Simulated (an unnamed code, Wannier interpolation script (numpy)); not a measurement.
# ZnPt: Hall response under strain

Aim: follow the Hall conductivities of ZnPt as the cell is strained.

Program: the unnamed code. Level of theory: PBE, plane waves, spinors with spin–orbit coupling; Wannier interpolation. Results are calculated unless marked as measured.

### Step 1. Starting point

It takes space group P4/mmm (No. 123, tetragonal). The conventional cell has a = 2.864 Å, b = 2.864 Å, c = 3.510 Å, α = 90.00°, β = 90.00°, γ = 90.00°. Nearest to Zn lie 8 Pt at 2.68 Å and 4 Zn at 2.86 Å. Nearest to Pt lie 8 Zn at 2.68 Å and 4 Pt at 2.86 Å. Farther neighbours are not listed.

The cell is taken from the Crystallography Open Database. 

### Step 2. SCF on spinors, the unnamed code

A spin Hall current needs spin–orbit coupling here, so the states are spinors from the start. The run fixes the density and the energy scale for the windows of the Wannier step. A path through the zone is solved too, as a test for the model.

The input, input.yaml:

```yaml
crystal:
  lattice:
    - [2.864, 0.0, 0.0]
    - [0.0, 2.864, 0.0]
    - [0.0, 0.0, 3.51]
  atoms:
    - { symbol: Zn, position: [0.5, 0.5, 0.5] }
    - { symbol: Pt, position: [0.0, 0.0, 0.0] }
kpoints:
  mp_grid: { grid: [7, 7, 6] }
  band_path:
    path:
      - [0.0, 0.0, 0.0]
      - [0.0, 0.5, 0.0]
      - [0.5, 0.5, 0.0]
      - [0.0, 0.0, 0.0]
      - [0.0, 0.0, 0.5]
      - [0.0, 0.5, 0.5]
    npoints: 15
scf:
  occupations: { method: fermi_dirac, width: 0.05 }
  n_extra_bands: 16
  max_iter: 120
hamiltonian:
  xc: pbe
magnetization:
  noncollinear: true
  spin_orbit: true
output:
  write_bands: true
  eigenvalues: true
checkpoint:
  write: ck
```

Launch:

```bash
$ dft run input.yaml --threads 4 --pin off --max-ram 9216MiB --backend cpu --events-out ev --progress --plain --runs-dir out
```

Numbers of over 12 decimals in the logs are rounded to 6 here.

Log:

```text
scf.n_extra_bands = 16 over 30 filled bands (N_el = 30.0): the run solves 46 bands
Engine: dft, x86_64-unknown-linux-gnu
Pseudopotentials: kind: paw_fr
Pseudopotential: Zn, paw_fr, valence charge 12, recommended cutoff 420 eV (normal), Zn.paw#standard-fr
Pseudopotential: Pt, paw_fr, valence charge 18, recommended cutoff 420 eV (normal), Pt.paw#standard-fr
Functional definition: PBE
[...]
k-point 0: bands = [... 26 lower, 16.5011, 16.5011, 17.3298, 17.3298, 20.2988, 20.2988, 25.9590, 25.9590, ... 12 higher]
  k-point 1: bands = [... 26 lower, 16.3200, 16.3200, 17.2430, 17.2430, 18.7247, 18.7247, 26.6332, 26.6332, ... 12 higher]
  k-point 2: bands = [... 26 lower, 15.9391, 15.9391, 16.8823, 16.8823, 17.1343, 17.1343, 28.6079, 28.6079, ... 12 higher]
  k-point 39: bands = [... 26 lower, 17.6040, 17.6040, 20.7907, 20.7907, 21.0163, 21.0163, 22.3434, 22.3434, ... 12 higher]
[key lines of the parts left out:]
SCF converged after 8 iterations
Magnetization: |M| = 0.0000 μB,  M = (+0.0000, +0.0000, +0.0000) μB
Free energy (F): -15877.791695 eV
Fermi energy:    18.115417 eV
```

Elapsed: 10 s, on 4 threads of AMD EPYC 7R13 (Zen 3), shared host; peak memory 0.63 GiB.

Numbers from this step:

| Item | Value |
| --- | --- |
| Fermi energy | 18.12 eV |

The run, held to time reversal, converged; its Fermi energy lies at 18.12 eV on this program's zero.

### Step 3. Overlaps and projections

The dense sums are done on a tight-binding model made from this coarse mesh. The frozen window covers the Fermi energy, where the model has to be best; the outer window reaches high to give the trial orbitals states to project on.

Trial orbitals: Zn 4s, Zn 4p, Zn 3d, Pt 6s, Pt 6p and Pt 5d (36 spinor functions). The windows are counted from the Fermi energy of the run before: outer to 42.0 eV above it, frozen to 3.0 eV.

input.yaml, the sections that differ from step 2:

```yaml
kpoints:
  mp_grid: { grid: [7, 7, 6] }
checkpoint:
  read: ck
output:
  wannier:
    kmesh: [5, 5, 4]
    projections:
      - { species: Zn, l: s, shell: 4 }
      - { species: Zn, l: p, shell: 4 }
      - { species: Zn, l: d, shell: 3 }
      - { species: Pt, l: s, shell: 6 }
      - { species: Pt, l: p, shell: 6 }
      - { species: Pt, l: d, shell: 5 }
    seedname: w
    disentanglement: { window: [7.44, 60.16], frozen_window: [7.44, 21.12] }
# crystal, scf, hamiltonian, magnetization: as in step 2
```

Log:

```text
Zn: the file doesn't list 4p, so it is added from the neutral free atom; the dataset's partial waves leave at most 2.0e-4 of an orbital's norm unspanned inside its sphere
Pt: the file doesn't list 6p, so it is added from the neutral free atom; the dataset's partial waves leave at most 1.5e-2 of an orbital's norm unspanned inside its sphere
[...]
Crystal: 2 atoms, lattice volume = 28.791 Å³
[...]
k-point 0: bands = [... 26 lower, 16.5012, 16.5012, 17.3298, 17.3298, 20.2988, 20.2988, 25.9590, 25.9590, ... 12 higher]
  k-point 1: bands = [... 26 lower, 16.3200, 16.3200, 17.2431, 17.2431, 18.7247, 18.7247, 26.6332, 26.6332, ... 12 higher]
  k-point 2: bands = [... 26 lower, 15.9391, 15.9391, 16.8824, 16.8824, 17.1344, 17.1344, 28.6079, 28.6079, ... 12 higher]
  k-point 39: bands = [... 26 lower, 17.6041, 17.6041, 20.7907, 20.7907, 21.0162, 21.0162, 22.3434, 22.3434, ... 12 higher]
[key lines of the parts left out:]
SCF converged after 3 iterations
Magnetization: |M| = 0.0000 μB,  M = (+0.0000, +0.0000, +0.0000) μB
Free energy (F): -15877.791695 eV
Fermi energy:    18.115440 eV
```

It took 12 s on 4 threads; peak memory 0.9 GiB; 39 s of CPU time.

The run wrote the overlaps, projections and energies for the next step.

### Step 4. Interpolation on dense meshes

The spin Berry curvature peaks sharply where spin–orbit coupling splits states near the Fermi energy, so the sum is repeated on finer meshes, and a temperature smooths the occupation step.

A script picks the subspace from the projections, lowers the spread by a short descent, and takes spin and orbital operators from the orthonormalised projections. Pairs of states closer than 0.02 eV are damped in the spin and orbital sums (the key broadening serves the optics alone). Meshes are rounded to multiples of the Wannier mesh, and the results are averaged over the point group, which imposes its zeros and equalities. The tops of the windows are set anew from the energies on the Wannier mesh. 

The input, berry.in:

```
seed = w
model = projections
fermi_energy = 18.11542
temperature = 100
threads = 4
electrons = 22
meshes = 20 20 16  40 40 32  65 65 52
reduce_mesh = true
outer_window = 7.44 58.67
frozen_window = 7.44 21.12
subspace_iterations = 15
spread_steps = 150
start = atomic
broadening = 0.1
bands_file = bands.tsv
path = 0 0 0  0 0.5 0  0.5 0.5 0  0 0 0  0 0 0.5  0 0.5 0.5
check_window = 1.5
```

Launch:

```bash
$ python berry.py berry.in
```

Log:

```text
Wannier interpolation of Berry-phase quantities

 bands 80, functions 36, k-points 100 (5 5 4), neighbours 6
 states in the outer window: 64 to 70; frozen: 22 to 24
 subspace: Omega_I = 22.9028 A^2 after 15 iterations; least singular value of the projections 8.77e-02; spread descent 59 steps; share on the trial orbitals 0.9908
 total spread 37.4719 A^2
   n      centre (A)                     spread (A^2)
   1    1.4317    1.4321    1.7550     1.2948
   2    1.4323    1.4318    1.7550     1.2948
   3    1.4320    1.4320    1.7550     1.4993
   4    1.4320    1.4320    1.7550     1.4993
   5    1.4324    1.4320    1.7550     1.4647
   6    1.4316    1.4320    1.7550     1.4647
[...]
sums are averaged over 32 operations of the point group (16 with time reversal)
 Fermi level of the model for 22 electrons at 100 K: 17.9764 eV (-139 meV from the typed one)

 bands on the path within 1.5 eV of the Fermi level: miss against the run's own, r.m.s. 20.3 meV, largest 55 meV (434 levels)
 model ready after 11 s

 anomalous Hall conductivity at the Fermi level (S/cm)
   mesh            T = 0: yz          zx          xy    |  T: yz          zx          xy       seconds   points summed
   20   20   16          0.0         0.0         0.0  |         0.0         0.0         0.0       3.7      6400
   40   40   32          0.0         0.0         0.0  |         0.0         0.0         0.0       4.6      7500
   65   65   52          0.0         0.0         0.0  |         0.0         0.0         0.0      11.9     19600
 mesh 20 20 16: spin Hall z:xy x:yz y:zx     304.7     527.0     462.6; orbital    -230.6    -500.8     784.3; Nernst   0.000   0.000   0.000
 mesh 40 40 32: spin Hall z:xy x:yz y:zx     299.9     536.6     466.7; orbital    -197.1    -509.0     814.2; Nernst   0.000   0.000   0.000
 mesh 65 65 52: spin Hall z:xy x:yz y:zx     288.6     528.1     458.5; orbital    -200.6    -501.4     813.4; Nernst   0.000   0.000   0.000
 largest part removed by the averaging on the shifted mesh 20 20 16 (noise of model and mesh): ahc 0, shc 4, ohc 27

 at the Fermi level, T = 100 K: states below 22.001, density of states 0.523 /eV a cell
[...]
plasma energies xx yy zz (eV):    7.171    7.171    8.542
[...]
spin Hall conductivity ((hbar/e) S/cm); rows current, columns field
   x         0.0        0.0        0.0
             0.0        0.0      528.1
             0.0     -458.5        0.0
   y         0.0        0.0     -528.1
             0.0        0.0        0.0
           458.5        0.0        0.0
   z         0.0      288.6        0.0
          -288.6        0.0        0.0
             0.0        0.0        0.0
 orbital (atom-centred) Hall conductivity ((hbar/e) S/cm); rows current, columns field
   x         0.0        0.0        0.0
             0.0        0.0     -501.4
             0.0     -813.4        0.0
   y         0.0        0.0      501.4
             0.0        0.0        0.0
           813.4        0.0        0.0
   z         0.0     -200.6        0.0
           200.6        0.0        0.0
             0.0        0.0        0.0
[...]
done after 32 s
```

Run time: 32 s. Hardware: 4 threads; peak memory 0.42 GiB.

Counting electrons on the dense mesh moves the Fermi energy by -139 meV from the typed one; the mesh and smearing of the self-consistent run and the miss of the model all enter. All sums of the script use the moved value.

The model follows the run's bands within 1.5 eV of the Fermi energy to 20 meV r.m.s. and 55 meV at worst, inside the 50 and 400 meV that were set as limits.

On the meshes from coarse to fine the spin Hall component z:xy at 100 K reads 305, 300 and 289 (hbar/e) S/cm. The last step changes it by about 4 %.

T = 100 K, mesh [65, 65, 52]. Spin Hall conductivity against shift of the Fermi energy, zero at the neutral filling; values in (hbar/e) S/cm:

```
shift of the Fermi energy (eV)   z:xy  x:yz  y:zx
                         -1.50  -32.4   909  1302
                         -1.40   52.8  1099  1301
                         -1.35   58.4  1205  1352
                         -1.25    139  1330  1425
                         -1.20    232  1316  1407
                         -1.10    410  1294  1387
                         -1.00    485  1190  1276
                         -0.95    493  1126  1204
                         -0.85    476   987  1027
                         -0.75    401   859   865
                         -0.70    392   809   808
                         -0.60    368   733   717
                         -0.55    356   699   677
                         -0.45    339   647   617
                         -0.35    321   603   564
                         -0.30    312   583   542
                         -0.20    297   555   506
                         -0.10    294   535   477
                         -0.05    295   531   467
                          0.00    289   528   458
                          0.05    291   527   452
                          0.10    298   526   452
                          0.20    286   516   452
                          0.30    233   486   438
                          0.35    217   475   432
                          0.45    181   445   418
                          0.55    149   423   405
                          0.60    135   408   397
                          0.70    116   386   382
                          0.75    102   378   378
                          0.85   83.6   355   363
                          0.95   63.7   342   358
                          1.00   52.6   330   349
                          1.10   45.5   319   343
                          1.20   26.9   303   334
                          1.25   30.8   296   326
                          1.35   19.7   284   320
                          1.40     19   281   319
                          1.50   15.6   272   311
```

### Step 5. SCF on spinors, the unnamed code

The cell is changed (axial strain +0.080, counted from the unstrained cell), and the chain is run anew.

The cell differs from the one that the last finished run ended in (a 2.864 → 2.756 Å, b 2.864 → 2.756 Å, c 3.510 → 3.791 Å).

input.yaml, the sections that differ from step 3:

```yaml
crystal:
  lattice:
    - [2.75588528, 0.0, 0.0]
    - [0.0, 2.75588528, 0.0]
    - [0.0, 0.0, 3.7908]
  atoms:
    - { symbol: Zn, position: [0.5, 0.5, 0.5] }
    - { symbol: Pt, position: [0.0, 0.0, 0.0] }
kpoints:
  mp_grid: { grid: [8, 8, 6] }
  band_path:
    path:
      - [0.0, 0.0, 0.0]
      - [0.0, 0.5, 0.0]
      - [0.5, 0.5, 0.0]
      - [0.0, 0.0, 0.0]
      - [0.0, 0.0, 0.5]
      - [0.0, 0.5, 0.5]
    npoints: 15
output:
  write_bands: true
  eigenvalues: true
checkpoint:
  write: ck
# scf, hamiltonian, magnetization: as in step 3
```

Launch:

```bash
$ dft run input.yaml --threads 4 --pin off --max-ram 9216MiB --backend cpu --events-out ev --progress --plain --runs-dir out
```

Log:

```text
[...]
Crystal: 2 atoms, lattice volume = 28.791 Å³
Basis set: ecut = 420 eV, 561 PW (Γ)
Bands: 46, of which v1, the nominal top of the filled ones, is band 30 counted from 1 (29 counted from 0)
Symmetry: 16 space group operations + 16 with time reversal
[...]
k-points: 60 of 384
Projection manifold: j_resolved (fully-relativistic pseudo-atomic orbitals)
[...]
k-point 0: bands = [... 26 lower, 16.7059, 16.7059, 17.7175, 17.7175, 18.7074, 18.7074, 24.8727, 24.8727, ... 12 higher]
  k-point 1: bands = [... 26 lower, 16.5751, 16.5751, 17.4574, 17.4574, 17.6782, 17.6782, 26.7460, 26.7460, ... 12 higher]
  k-point 2: bands = [... 26 lower, 16.3109, 16.3109, 16.3391, 16.3391, 17.6195, 17.6195, 29.4511, 29.4511, ... 12 higher]
  k-point 59: bands = [... 26 lower, 18.8037, 18.8037, 21.2103, 21.2103, 22.1522, 22.1522, 24.0097, 24.0097, ... 12 higher]
[key lines of the parts left out:]
SCF converged after 8 iterations
Magnetization: |M| = 0.0000 μB,  M = (+0.0000, +0.0000, +0.0000) μB
Free energy (F): -15877.738029 eV
Fermi energy:    17.865293 eV
```

The job ended after 4.4 s (4 threads; peak memory 0.67 GiB).

Numbers from this step:

```
Fermi energy : 17.87 eV
```

The run, held to time reversal, converged; its Fermi energy lies at 17.87 eV on this program's zero.

### Step 6. Overlaps and projections

The Wannier step is made anew for this run.

Trial orbitals: Zn 4s, Zn 4p, Zn 3d, Pt 6s, Pt 6p and Pt 5d (36 spinor functions). The windows are counted from the Fermi energy of the run before: outer to 42.0 eV above it, frozen to 3.0 eV.

input.yaml, the sections that differ from step 5:

```yaml
kpoints:
  mp_grid: { grid: [8, 8, 6] }
checkpoint:
  read: ck
output:
  wannier:
    kmesh: [5, 5, 4]
    projections:
      - { species: Zn, l: s, shell: 4 }
      - { species: Zn, l: p, shell: 4 }
      - { species: Zn, l: d, shell: 3 }
      - { species: Pt, l: s, shell: 6 }
      - { species: Pt, l: p, shell: 6 }
      - { species: Pt, l: d, shell: 5 }
    seedname: w
    disentanglement: { window: [7.44, 59.91], frozen_window: [7.44, 20.87] }
# crystal, scf, hamiltonian, magnetization: as in step 5
```

Log:

```text
[...]
Crystal: 2 atoms, lattice volume = 28.791 Å³
Basis set: ecut = 420 eV, 561 PW (Γ)
Bands: 46, of which v1, the nominal top of the filled ones, is band 30 counted from 1 (29 counted from 0)
Symmetry: 16 space group operations + 16 with time reversal
[...]
k-points: 60 of 384
Projection manifold: j_resolved (fully-relativistic pseudo-atomic orbitals)
[...]
k-point 0: bands = [... 26 lower, 16.7060, 16.7060, 17.7176, 17.7176, 18.7074, 18.7074, 24.8727, 24.8727, ... 12 higher]
  k-point 1: bands = [... 26 lower, 16.5751, 16.5751, 17.4574, 17.4574, 17.6783, 17.6783, 26.7460, 26.7460, ... 12 higher]
  k-point 2: bands = [... 26 lower, 16.3110, 16.3110, 16.3392, 16.3392, 17.6196, 17.6196, 29.4511, 29.4511, ... 12 higher]
  k-point 59: bands = [... 26 lower, 18.8038, 18.8038, 21.2103, 21.2103, 22.1522, 22.1522, 24.0097, 24.0097, ... 12 higher]
[key lines of the parts left out:]
SCF converged after 3 iterations
Magnetization: |M| = 0.0000 μB,  M = (+0.0000, +0.0000, +0.0000) μB
Free energy (F): -15877.738029 eV
Fermi energy:    17.865309 eV
```

Wall time 13 s (4 threads); peak memory 0.9 GiB; 41 s of CPU time.

The run wrote the overlaps, projections and energies for the next step.

### Step 7. Berry-phase sums

The script again builds its own model from the overlaps and sums it.

berry.in, as its differences from that of step 4:

```diff
@@ -2,3 +2,3 @@
 model = projections
-fermi_energy = 18.11542
+fermi_energy = 17.86529
 temperature = 100
@@ -8,4 +8,4 @@
 reduce_mesh = true
-outer_window = 7.44 58.67
-frozen_window = 7.44 21.12
+outer_window = 7.44 58.06
+frozen_window = 7.44 20.87
 subspace_iterations = 15
```

Launch:

```bash
$ python berry.py berry.in
```

Log:

```text
Wannier interpolation of Berry-phase quantities

 bands 80, functions 36, k-points 100 (5 5 4), neighbours 6
 states in the outer window: 62 to 70; frozen: 22 to 24
 subspace: Omega_I = 23.2961 A^2 after 15 iterations; least singular value of the projections 8.63e-02; spread descent 150 steps; share on the trial orbitals 0.9911
 total spread 29.5585 A^2
   n      centre (A)                     spread (A^2)
   1    0.8187    1.4455    1.8741     0.8187
   2    1.9331    1.4353    1.8870     0.8137
   3    1.3776    1.3928    2.4143     0.8646
   4    1.3791    1.3937    2.4068     0.8433
   5    1.9421    1.4412    1.8733     0.8120
   6    0.8160    1.4248    1.8872     0.8074
[...]
sums are averaged over 32 operations of the point group (16 with time reversal)
 Fermi level of the model for 22 electrons at 100 K: 17.9496 eV (+84 meV from the typed one)

 bands on the path within 1.5 eV of the Fermi level: miss against the run's own, r.m.s. 22.6 meV, largest 109 meV (468 levels)
 model ready after 19 s

 anomalous Hall conductivity at the Fermi level (S/cm)
   mesh            T = 0: yz          zx          xy    |  T: yz          zx          xy       seconds   points summed
   20   20   16          0.0         0.0         0.0  |         0.0         0.0         0.0       3.8      6400
   40   40   32          0.0         0.0         0.0  |         0.0         0.0         0.0       4.5      7500
   65   65   52          0.0         0.0         0.0  |         0.0         0.0         0.0      10.9     19600
 mesh 20 20 16: spin Hall z:xy x:yz y:zx     263.7     444.8     455.2; orbital    -337.5    -309.7     630.2; Nernst   0.000   0.000   0.000
 mesh 40 40 32: spin Hall z:xy x:yz y:zx     259.2     458.5     464.8; orbital    -341.8    -302.0     632.7; Nernst   0.000   0.000   0.000
 mesh 65 65 52: spin Hall z:xy x:yz y:zx     258.8     447.1     456.8; orbital    -349.6    -300.9     632.7; Nernst   0.000   0.000   0.000
 largest part removed by the averaging on the shifted mesh 20 20 16 (noise of model and mesh): ahc 3, shc 18, ohc 19

 at the Fermi level, T = 100 K: states below 22.001, density of states 0.541 /eV a cell
[...]
plasma energies xx yy zz (eV):    7.019    7.019    7.758
[...]
spin Hall conductivity ((hbar/e) S/cm); rows current, columns field
   x         0.0        0.0        0.0
             0.0        0.0      447.1
             0.0     -456.8        0.0
   y         0.0        0.0     -447.1
             0.0        0.0        0.0
           456.8        0.0        0.0
   z         0.0      258.8        0.0
          -258.8        0.0        0.0
             0.0        0.0        0.0
 orbital (atom-centred) Hall conductivity ((hbar/e) S/cm); rows current, columns field
   x         0.0        0.0        0.0
             0.0        0.0     -300.9
             0.0     -632.7        0.0
   y         0.0        0.0      300.9
             0.0        0.0        0.0
           632.7        0.0        0.0
   z         0.0     -349.6        0.0
           349.6        0.0        0.0
             0.0        0.0        0.0
[...]
done after 38 s
```

It took 39 s on 4 threads; peak memory 0.43 GiB; 1.7 min of CPU time.

Counting electrons on the dense mesh moves the Fermi energy by +84 meV from the typed one; the mesh and smearing of the self-consistent run and the miss of the model all enter. All sums of the script use the moved value.

The model follows the run's bands within 1.5 eV of the Fermi energy to 23 meV r.m.s. and 109 meV at worst, inside the 50 and 400 meV that were set as limits.

On the meshes from coarse to fine the spin Hall component z:xy at 100 K reads 264, 259 and 259 (hbar/e) S/cm. The last step changes it by under 1 %, so at the Fermi energy the sum has settled for this model.

(Part 1 of 2 ends here.)

[Logs and program files are shortened in this print: banners, set-up blocks, solver, clock and traceback lines can be left out without a mark of their own.]

[Logs are printed without paths, hosts, clocks, repeated set-up lines and the standing remarks that a program may print on its own settings, such as how far it seeks lower states.]

[Hosts, paths, dates, database ids (printed as entryN), source tags and the programs' standing remarks are cut or masked in the printed files.]

[Where a cell is said to come from a database of computed structures, the database is the Materials Project.]

[Lattice constants of own cells that a recipe calls measured were typed without a cited source.]
